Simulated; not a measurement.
# Optical response of SnS

Wanted: where SnS starts to absorb, how strongly, and its refractive index.

Calculated with an electronic-structure code; DFT, PBE, plane-wave PAW, default files, scalar-relativistic, independent-particle optical response without local fields.

**Measured values to reproduce.**

“Linear dichroism of the optical properties of SnS and SnSe van der Waals crystals” (2024, arxiv:2409.17412) reports for SnS, orthorhombic (GeS-type, Pnma), by optical absorption (exfoliated Bridgman single crystal, 300 K): band gap (fundamental indirect gap at room temperature) 1.09 eV [room-temperature indirect absorption onset from Tauc extrapolation; 1.16 eV at 20 K].

**1. Starting point**

Symmetry: Pnma, No. 62, orthorhombic system. Conventional cell: a = 11.200 Å, b = 3.987 Å, c = 4.334 Å, α = 90.00°, β = 90.00°, γ = 90.00°. Nearest to Sn lie 3 S at 2.63 to 2.67 Å. S has 3 Sn at 2.63 to 2.67 Å nearest. Farther neighbours and most contacts between anions are not listed.

As a file:

```cif
data_structure
_symmetry_space_group_name_H-M 'Pnma'
_symmetry_Int_Tables_number 62
_cell_length_a 11.2000
_cell_length_b 3.9870
_cell_length_c 4.3340
_cell_angle_alpha 90.000
_cell_angle_beta 90.000
_cell_angle_gamma 90.000
_cell_volume 193.53
loop_
_atom_site_label
_atom_site_type_symbol
_atom_site_symmetry_multiplicity
_atom_site_Wyckoff_symbol
_atom_site_fract_x
_atom_site_fract_y
_atom_site_fract_z
_atom_site_occupancy
Sn1 Sn 4 c 0.88060 0.75000 0.88020 1
S1 S 4 c 0.14920 0.75000 0.52070 1
```

**2. Ground state and bands**

The self-consistent density comes first; it also tells whether there is a gap, which decides the occupations and the need for a Drude term.

This step: DFT, PBE, plane-wave PAW, default files, scalar-relativistic, ground state.

input.yaml reads:

```yaml
crystal:
  lattice:
    - [11.2, 0.0, 0.0]
    - [0.0, 3.987, 0.0]
    - [0.0, 0.0, 4.334]
  atoms:
    - { symbol: Sn, position: [0.8806, 0.75, 0.8802] }
    - { symbol: Sn, position: [0.6194, 0.25, 0.3802] }
    - { symbol: Sn, position: [0.3806, 0.75, 0.6198] }
    - { symbol: Sn, position: [0.1194, 0.25, 0.1198] }
    - { symbol: S, position: [0.1492, 0.75, 0.5207] }
    - { symbol: S, position: [0.3508, 0.25, 0.0207] }
    - { symbol: S, position: [0.6492, 0.75, 0.9793] }
    - { symbol: S, position: [0.8508, 0.25, 0.4793] }
kpoints:
  mp_grid: { grid: [2, 6, 5] }
  band_path:
    path:
      - [[0.0, 0.0, 0.0], [0.0, 0.5, 0.0], [0.0, 0.5, 0.5], [0.0, 0.0, 0.5], [0.0, 0.0, 0.0], [0.5, 0.0, 0.0], [0.5, 0.5, 0.0], [0.5, 0.5, 0.5], [0.5, 0.0, 0.5], [0.5, 0.0, 0.0]]
      - [[0.0, 0.0, 0.5], [0.5, 0.0, 0.5]]
      - [[0.5, 0.5, 0.0], [0.0, 0.5, 0.0]]
      - [[0.0, 0.5, 0.5], [0.5, 0.5, 0.5]]
    npoints: 5
scf:
  occupations: { method: fermi_dirac, width: 0.05 }
  n_extra_bands: 12
hamiltonian:
  xc: pbe
  pseudopotentials: { kind: paw }
output:
  forces: true
  stress: true
  populations: true
  write_bands: true
  write_density: true
  write_potential: true
  elf: true
  volumetric_format: npy
```

The run is started by

```console
$ dft run input.yaml --threads 4 --pin off --max-ram 8192MiB --backend cpu --events-out ev --progress --plain --runs-dir out
```

Numbers of over 12 decimals in the logs are rounded to 6 here.

What it wrote:

```text
scf.n_extra_bands = 12 over 40 filled bands (N_el = 80.0): the run solves 52 bands
Engine: dft, aarch64-unknown-linux-gnu
Pseudopotentials: kind: paw
Pseudopotential: Sn, paw, valence charge 14, recommended cutoff 420 eV (normal), Sn.paw
Pseudopotential: S, paw, valence charge 6, recommended cutoff 420 eV (normal), S.paw
Functional definition: PBE
  parameter kappa = 0.804
  parameter beta = 0.066725
  exchange = pbe_x(kappa = kappa, mu = beta*pi^2/3)
  correlation = pbe_c(beta = beta)
Crystal: 8 atoms, lattice volume = 193.532 Å³
Basis set: ecut = 420 eV, 3783 PW (Γ), exchange–correlation on 150×54×60 points (8 copies of the dense FFT grid, shifted against one another)
Bands: 52, of which v1, the nominal top of the filled ones, is band 40 counted from 1 (39 counted from 0)
Symmetry: 8 space group operations
Space group: Pnma (ITA 62), of the structure as read, at distance tolerance 5.8e-5 Å
k-points: 24 of 60
Non-local potential: Sn, projectors of the file, l = 0: 2, l = 1: 2, l = 2: 2, l = 3: 2
Non-local potential: S, projectors of the file, l = 0: 2, l = 1: 2, l = 2: 2
PAW form: soft (Blöchl's): semilocal exchange-correlation on the pseudo side does not see the compensation charge
PAW one-centre angular grid: Sn, 590 points (default); XC on 64 Gauss nodes
PAW one-centre angular grid: S, 110 points (default); XC on 64 Gauss nodes
Initial density: superposition of atomic densities (neutral atoms: chi_scale 0, normalization atom), corrected by the library's trained network
Initial wavefunctions: pseudopotential atomic-orbital guess
Functional: x = pbe(κ = 0.804, μ = 0.219515), c = pbe(β = 0.066725)
SCF iter   1: F=—  HF=-27708.662347 eV  |F-HF|=—  |Δ(HF+E_count)|=         —  Δρ=1.67e-3  dr2=8.81e-3  ethr=1.77e-3  ⟨swp⟩=7.5  Hψ=5420  notcnv=0  defer=12
preconditioner: auto → Resta (q_TF=auto, 2.355 Å⁻¹)  ε∞=3.0  [insulator: Δε(μ)=0.833 eV  Ē_g=16.964 eV  σ=0.050 eV  W_gap=1.00  n_scr=48 (ndim 8)  ℏωp=23.9 eV  f_vac=0.000  D(μ)=0.00/eV (n_scr^D=0)  ε∞_Penn≈3.0]
SCF iter   2: F=—  HF=-27708.659340 eV  |F-HF|=—  |Δ(HF+E_count)|=   3.01e-3  Δρ=7.36e-4  dr2=8.77e-4  ethr=1.10e-5  ⟨swp⟩=2.1  Hψ=2403  notcnv=0  defer=28
SCF iter   3: F=—  HF=-27708.659696 eV  |F-HF|=—  |Δ(HF+E_count)|=   3.56e-4  Δρ=2.96e-4  dr2=1.32e-4  ethr=1.10e-6  ⟨swp⟩=2.2  Hψ=2051  notcnv=0  defer=28
SCF iter   4: F=—  HF=-27708.659809 eV  |F-HF|=—  |Δ(HF+E_count)|=   1.13e-4  Δρ=8.53e-5  dr2=1.18e-5  ethr=1.65e-7  ⟨swp⟩=2.0  Hψ=1525  notcnv=0  defer=28
SCF iter   5: F=—  HF=-27708.659699 eV  |F-HF|=—  |Δ(HF+E_count)|=   1.10e-4  Δρ=1.19e-5  dr2=2.34e-7  ethr=1.48e-8  ⟨swp⟩=3.0  Hψ=2118  notcnv=0  defer=28
SCF iter   6: F=-27708.659699 eV  HF=-27708.659699 eV  |F-HF|=1.89e-9  |Δ(HF+E_count)|=   2.28e-7  Δρ=3.32e-6  dr2=1.81e-8  ethr=1.25e-10  ⟨swp⟩=14.3  Hψ=8728  notcnv=0
SCF 1 converged in 6 iterations: F = -27708.659699 eV  dr2 = 1.81e-8
  greatest PAW one-centre occupation: 0.992 electrons in one spin orbital (limit 2), on the Sn atom at site 2 (counted from 0), in its partial waves of l = 2
NSCF: frozen V_eff on 64 k-points
SCF converged after 6 iterations
Free energy (F): -27708.659699 eV
Harris-Foulkes:  -27708.659699 eV  (|F-HF|=1.89e-9)
Internal energy: -27708.659683 eV  (E = F + TS)
E sigma→0 (E₀):  -27708.659691 eV
Entropy (-TS):   -0.000016 eV (-0.002 meV/atom)
Fermi energy:    8.659946 eV
--- Per-component energies (eV) ---
  E_band       = -404.412924
  E_kinetic    = 1169.336226
  E_local      = -4299.842562  (includes V_loc(G=0)·N_el)
  E_nonlocal   = -16.170451
  E_hartree    = 2451.393647
  E_xc         = -1921.442288
  E_vxc        = -736.187781  (∫ρ·V_xc dr)
  E_paw        = -18936.463609  (= ΣΔE_a)
  E_vpaw       = -1424.340268  (= ΣTr[D̂ρ^β])
  E_aug_tail   = 0.000005  (compensation charges beyond the density's cutoff)
  E_ewald      = -6155.470652
  E_smearing   = -0.000016  (= −TS)
  E_closure    = -0.000000  (closes the sum)
  Σ components = -27708.659699   (vs F -27708.659699, Δ=0.00e0)
--- Forces (eV/Å), atoms counted from 1 ---
  atom   1  Sn     0.10899449     0.00000000     0.06365853
  atom   2  Sn    -0.10899449     0.00000000     0.06365853
  atom   3  Sn     0.10899449     0.00000000    -0.06365853
  atom   4  Sn    -0.10899449     0.00000000    -0.06365853
  atom   5  S     -0.09178516     0.00000000     0.05777301
  atom   6  S      0.09178516     0.00000000     0.05777301
  atom   7  S     -0.09178516     0.00000000    -0.05777301
  atom   8  S      0.09178516     0.00000000    -0.05777301
  max |Σ_I F_I| component: 4.16e-17 eV/Å
--- Stress (GPa, compression-positive) ---
        2.576106       0.000000       0.000000
        0.000000       2.306565       0.000000
        0.000000       0.000000       2.159950
  P = ⅓ Tr σ = 2.3475 GPa (23.475 kbar)
--- Band table (eV; the first three rows and the last of 24) ---
  k-point 0: bands = [... 36 lower, 6.3706, 7.0902, 7.4856, 7.7480, 9.2227, 11.2096, 11.2553, 11.3257, ... 8 higher]
  k-point 1: bands = [... 36 lower, 6.7493, 7.0651, 7.7352, 7.7737, 9.4954, 10.1306, 11.1425, 11.1741, ... 8 higher]
  k-point 2: bands = [... 36 lower, 6.9378, 7.8432, 7.8440, 8.2330, 9.5372, 9.8691, 10.3816, 10.3977, ... 8 higher]
  k-point 23: bands = [... 36 lower, 6.6155, 6.6155, 6.6155, 6.6155, 10.9675, 10.9675, 10.9675, 10.9675, ... 8 higher]
--- Löwdin populations: 8 sites ---
  site symbol       q [e]
     0     Sn     13.5570
     1     Sn     13.5570
     2     Sn     13.5570
     3     Sn     13.5570
     4      S      6.3695
     5      S      6.3695
     6      S      6.3695
     7      S      6.3695
  spilling = 0.003675 (of n_electrons = 80.000000)
```

The job ended after 9.2 s (4 threads of Arm Neoverse V2, shared host; peak memory 0.89 GiB; 33 s of CPU time).

Read-outs, printed or worked out from the files:

```
free energy                  : -27708.6597 eV
Fermi energy                 : 8.660 eV
gap by band count            : 0.8426 eV
electrons                    : 80
symmetry operations          : 8
pressure                     : 2.348 GPa
volume                       : 193.5 Å³
gap on the path              : 0.8729 eV
least direct gap on the path : 0.9331 eV
```

There is a gap, 0.87 eV on the path, so no carriers' term is needed. The cell is left with a pressure of 2.3 GPa and forces up to 0.13 eV/Å, as it stands unrelaxed at this level.

The electronic bands at the labelled points (eV, zero at the Fermi level; v1 is the highest filled band, c1 the lowest empty one):

| point | v4 | v3 | v2 | v1 | c1 | c2 | c3 | c4 |
| --- | --- | --- | --- | --- | --- | --- | --- | --- |
| Γ | -2.29 | -1.57 | -1.17 | -0.91 | 0.56 | 2.55 | 2.60 | 2.67 |
| 0.40 of the way | -2.22 | -1.19 | -1.07 | -0.87 | 0.89 | 1.30 | 2.48 | 2.62 |
| X | -1.40 | -1.40 | -1.31 | -1.31 | 0.89 | 0.89 | 1.29 | 1.29 |
| 0.40 of the way | -2.35 | -2.35 | -1.16 | -1.16 | 0.81 | 0.81 | 2.13 | 2.13 |
| S | -2.78 | -2.78 | -1.84 | -1.84 | 2.43 | 2.43 | 2.61 | 2.61 |
| 0.60 of the way | -1.58 | -1.58 | -1.12 | -1.12 | 1.14 | 1.14 | 2.29 | 2.29 |
| Y | -1.35 | -1.35 | -0.46 | -0.46 | 1.13 | 1.13 | 1.61 | 1.61 |
| 0.40 of the way | -1.79 | -1.15 | -0.95 | -0.50 | 0.88 | 1.26 | 1.72 | 1.99 |
| Γ | -2.29 | -1.57 | -1.17 | -0.91 | 0.56 | 2.55 | 2.60 | 2.67 |
| 0.60 of the way | -2.37 | -2.26 | -1.09 | -0.94 | 1.47 | 2.33 | 2.40 | 2.74 |
| Z | -2.50 | -2.50 | -1.00 | -1.00 | 2.28 | 2.28 | 2.33 | 2.33 |
| 0.60 of the way | -1.97 | -1.97 | -0.90 | -0.90 | 1.10 | 1.10 | 2.15 | 2.15 |
| U | -1.46 | -1.46 | -1.46 | -1.46 | 1.27 | 1.27 | 1.27 | 1.27 |
| 0.40 of the way | -1.84 | -1.84 | -1.84 | -1.84 | 1.77 | 1.77 | 1.77 | 1.77 |
| R | -2.04 | -2.04 | -2.04 | -2.04 | 2.27 | 2.27 | 2.27 | 2.27 |
| 0.60 of the way | -1.74 | -1.74 | -1.44 | -1.44 | 2.11 | 2.11 | 2.38 | 2.38 |
| T | -1.15 | -1.15 | -0.43 | -0.43 | 1.08 | 1.08 | 1.57 | 1.57 |
| 0.40 of the way | -1.48 | -1.48 | -0.93 | -0.93 | 1.47 | 1.47 | 2.28 | 2.28 |
| Z | -2.50 | -2.50 | -1.00 | -1.00 | 2.28 | 2.28 | 2.33 | 2.33 |
| jump to Y | -1.35 | -1.35 | -0.46 | -0.46 | 1.13 | 1.13 | 1.61 | 1.61 |
| 0.60 of the way | -1.20 | -1.20 | -0.43 | -0.43 | 1.08 | 1.08 | 1.61 | 1.61 |
| T | -1.15 | -1.15 | -0.43 | -0.43 | 1.08 | 1.08 | 1.57 | 1.57 |
| jump to U | -1.46 | -1.46 | -1.46 | -1.46 | 1.27 | 1.27 | 1.27 | 1.27 |
| 0.60 of the way | -1.45 | -1.45 | -1.35 | -1.35 | 0.98 | 0.98 | 1.35 | 1.35 |
| X | -1.40 | -1.40 | -1.31 | -1.31 | 0.89 | 0.89 | 1.29 | 1.29 |
| jump to S | -2.78 | -2.78 | -1.84 | -1.84 | 2.43 | 2.43 | 2.61 | 2.61 |

Valence density in the ac plane at fractional y = 0.250, with atoms of Sn and S within 0.2 Å of it. It is the smooth field of the valence electrons, not physical close to the nuclei.

Ten steps, logarithmic in the rise over the least value, from '_' (0 e/Å³) to '@' (13 e/Å³), each cell a mean:
```
..::--==++--::::--==========::..________________________________
__....::::......::--======--..__________________________________
________________....::::::....____________________....::::..____
____________________......__________........____..::------::..__
________________________________....::----::....::--======--::__
________________________________..--++****++--::--====::====::..
______......____________________::==##@@@@##==::--====--====--..
__..::----::..______......______::==##@@@@%%==::::--======--::..
..::==****++--....::::::::....__..--++##%%**--....::------::....
..--**@@@@##==::::--======--::......--====--::..__....::....____
::==##@@@@%%==::--==========::..____....::..____________________
..--**%%%%**==::--====..====--..________________________________
```
Atoms in or near the plane, at fractional coordinates: Sn at (0.62, 0.38), Sn at (0.12, 0.12), S at (0.35, 0.02), S at (0.85, 0.48).

ELF in the ac plane at fractional y = 0.250, with atoms of Sn and S within 0.2 Å of it. It is the smooth field of the valence electrons, not physical close to the nuclei.

Values, 7 rows by 16 columns, each cell a mean:
```
0.48 0.43 0.34 0.31 0.74 0.60 0.75 0.52 0.05 0.04 0.05 0.03 0.05 0.11 0.09 0.10
0.15 0.29 0.19 0.10 0.42 0.68 0.55 0.17 0.10 0.21 0.14 0.08 0.34 0.59 0.46 0.13
0.04 0.04 0.05 0.03 0.07 0.17 0.12 0.09 0.44 0.45 0.34 0.28 0.71 0.69 0.76 0.46
0.08 0.11 0.12 0.06 0.04 0.06 0.06 0.17 0.49 0.20 0.15 0.33 0.80 0.25 0.64 0.65
0.21 0.28 0.25 0.16 0.26 0.50 0.39 0.18 0.40 0.12 0.07 0.27 0.73 0.76 0.85 0.47
0.38 0.14 0.10 0.26 0.68 0.82 0.85 0.41 0.25 0.29 0.25 0.18 0.34 0.62 0.51 0.19
0.47 0.15 0.10 0.32 0.80 0.28 0.67 0.64 0.10 0.15 0.14 0.08 0.05 0.09 0.07 0.18
```
Atoms in or near the plane, at fractional coordinates: Sn at (0.62, 0.38), Sn at (0.12, 0.12), S at (0.35, 0.02), S at (0.85, 0.48).

(Continued in part 2 of 2.)

[Logs are printed without paths, hosts, clocks, repeated set-up lines and the standing remarks that a program may print on its own settings, such as how far it seeks lower states.]

[Hosts, paths, dates, database ids (printed as entryN), source tags and the programs' standing remarks are cut or masked in the printed files.]
